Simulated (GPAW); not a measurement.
# Energy-loss spectra of CoSi2 at finite momentum

What would EELS show for CoSi2 at finite q? The cell comes from an older database entry, whose edges can differ from later determinations, mostly by under a per cent.

Calculated with GPAW 26.7.0; DFT, PBE, plane-wave PAW (GPAW data sets), scalar-relativistic, RPA, finite momentum transfer.

Report form: the programs' logs are mostly left out.

The database entry behind the starting cell differs from later determinations by our own check (0.1 to 0.3 % short, probably kX units), so it need not match the best structure at ambient conditions.

### Step 1. The starting structure

It takes space group Fm-3m (No. 225, cubic). The conventional cell has a = 5.356 Å, b = 5.356 Å, c = 5.356 Å, α = 90.00°, β = 90.00°, γ = 90.00°. Nearest to Co lie 8 Si at 2.32 Å. Nearest to Si lie 4 Co at 2.32 Å. Farther neighbours are not listed.

### Step 2. Ground state

First the ground state: is it a metal or has it a gap?

This step: DFT, PBE, plane-wave PAW (GPAW data sets), scalar-relativistic, ground state (GPAW 26.7.0).

gs.py reads:

```python
from ase import Atoms
from ase.dft.bandgap import bandgap
from gpaw import GPAW, PW, FermiDirac

atoms = Atoms(['Co', 'Si', 'Si'],
              cell=[[0.000000000000, 2.678000000000, 2.678000000000],
                    [2.678000000000, 0.000000000000, 2.678000000000],
                    [2.678000000000, 2.678000000000, 0.000000000000]],
              scaled_positions=[[0.000000000000, 0.000000000000, 0.000000000000],
                                [0.750000000000, 0.750000000000, 0.750000000000],
                                [0.250000000000, 0.250000000000, 0.250000000000]],
              pbc=[True, True, True])
atoms.set_initial_magnetic_moments([2.0, 0.0, 0.0])
atoms.calc = GPAW(mode=PW(500), xc='PBE', kpts={'size': (7, 7, 7), 'gamma': True},
                  occupations=FermiDirac(0.05), maxiter=150, txt='gs.txt')
print('energy (eV)', atoms.get_potential_energy())
print('Fermi level (eV)', atoms.calc.get_fermi_level())
print('valence electrons', atoms.calc.get_number_of_electrons())
print('gap (eV)', bandgap(atoms.calc, output=None)[0])
print('direct gap (eV)', bandgap(atoms.calc, direct=True, output=None)[0])
print('moments', atoms.get_magnetic_moments().round(3).tolist())
atoms.calc.write('gs.gpw')
```

The run is started by

```console
$ OMP_NUM_THREADS=1 python gs.py
```

Elapsed: 14 s, on 1 thread of Arm Neoverse V1, shared host; peak memory 0.15 GiB.

This step gave:

```
energy       : -20.36 eV
Fermi energy : 9.680 eV
electrons    : 17
```

There are states at the Fermi level within the smearing, so the occupations stay smeared.

### Step 3. Bands for the response

The response needs many more empty bands than the density does.

This step: DFT, PBE, plane-wave PAW (GPAW data sets), scalar-relativistic, bands at fixed density (GPAW 26.7.0).

nscf.py reads:

```python
from ase.dft.bandgap import bandgap
from gpaw import GPAW, FermiDirac

calc = GPAW('gs.gpw').fixed_density(kpts={'size': (16, 16, 16), 'gamma': True}, nbands=36, convergence={'bands': 30},
                                    occupations=FermiDirac(0.05), txt='nscf.txt')
print('gap (eV)', bandgap(calc, output=None)[0])
print('direct gap (eV)', bandgap(calc, direct=True, output=None)[0])
print('top band over the Fermi level (eV)', min(calc.get_eigenvalues(kpt=k)[29] for k in range(len(calc.get_ibz_k_points()))) - calc.get_fermi_level())
calc.write('full.gpw', mode='all')
```

The run is started by

```console
$ OMP_NUM_THREADS=1 python nscf.py
```

It took 8.7 min on 1 thread; peak memory 0.35 GiB.

### Step 4. Loss at finite momentum

At finite momentum transfer the loss function −Im 1/ε shows plasmons and single-particle transitions.

This step: DFT, PBE, plane-wave PAW (GPAW data sets), scalar-relativistic, RPA, finite momentum transfer (GPAW 26.7.0).

eels.py reads:

```python
import numpy as np
from gpaw.response.df import DielectricFunction

df = DielectricFunction('full.gpw', frequencies={'type': 'nonlinear', 'domega0': 0.03, 'omega2': 8},
                        ecut=30,
                        eta=0.1,
                        nbands=30,
                        txt='df.txt')
for i, q_c in enumerate([[0.0625000000, 0.0000000000, 0.0000000000], [0.1250000000, 0.0000000000, 0.0000000000], [0.1875000000, 0.0000000000, 0.0000000000], [0.3750000000, 0.0000000000, 0.0000000000], [0.5000000000, 0.0000000000, 0.0000000000]]):
    df.get_eels_spectrum(xc='RPA', q_c=np.array(q_c), filename=f'eels_{i}.csv')
```

The run is started by

```console
$ OMP_NUM_THREADS=1 python eels.py
```

The job ended after 3.6 min (1 thread; peak memory 0.25 GiB).

Read-outs, printed or worked out from the files:

- centre of weight of the strongest loss peak in the window: 21.52 eV

The loss function −Im 1/ε(q,E) has structure finer than the step of the table below, so its rows give means over 2 eV, whole bins alone (the curve runs from 0 to 26.3 eV). Peaks (eV: height): q = 0.13 Å⁻¹ 20.7: 3.70; q = 0.25 Å⁻¹ 20.6: 3.48; q = 0.38 Å⁻¹ 21.1: 3.29; q = 0.76 Å⁻¹ 21.9: 2.65; q = 1.02 Å⁻¹ 22.7: 2.05.

The momentum lies along (-0.58, 0.58, 0.58); shown as far as the bands summed reach, 26 eV. The loss function −Im 1/ε(q,E) by energy loss; means over each step:

| energy loss (eV) | q = 0.13 Å⁻¹ | q = 0.25 Å⁻¹ | q = 0.38 Å⁻¹ | q = 0.76 Å⁻¹ | q = 1.02 Å⁻¹ |
| --- | --- | --- | --- | --- | --- |
| 2 | 0.0674 | 0.0566 | 0.0502 | 0.0404 | 0.0311 |
| 4 | 0.0734 | 0.0723 | 0.0664 | 0.0588 | 0.0576 |
| 6 | 0.0591 | 0.0611 | 0.0665 | 0.0777 | 0.0849 |
| 8 | 0.0961 | 0.0956 | 0.0942 | 0.109 | 0.118 |
| 10 | 0.152 | 0.151 | 0.150 | 0.148 | 0.173 |
| 12 | 0.216 | 0.216 | 0.211 | 0.205 | 0.203 |
| 14 | 0.370 | 0.365 | 0.359 | 0.315 | 0.329 |
| 16 | 0.711 | 0.687 | 0.647 | 0.526 | 0.461 |
| 18 | 1.55 | 1.48 | 1.39 | 1.04 | 0.767 |
| 20 | 2.99 | 2.88 | 2.71 | 1.89 | 1.40 |
| 22 | 3.25 | 3.22 | 3.15 | 2.54 | 1.88 |
| 24 | 2.36 | 2.38 | 2.40 | 2.25 | 1.85 |

### Step 5. What came out

- centre of weight of the strongest loss peak in the window (loss at finite momentum, q = 0.13 per Å): 21.5 eV

At q = 0.13 Å⁻¹ the loss function has distinct maxima near 20.7 eV and 22.0 eV. Heights and fine structure depend on the k-mesh and the broadening typed. The window ends at 26 eV, and stronger loss can lie above it. 

[Machine, clock and banner lines and Python warnings are left out of the logs.]

[Logs are printed without paths, hosts, clocks, repeated set-up lines and the standing remarks that a program may print on its own settings, such as how far it seeks lower states.]

[Hosts, paths, dates, database ids (printed as entryN), source tags and the programs' standing remarks are cut or masked in the printed files.]
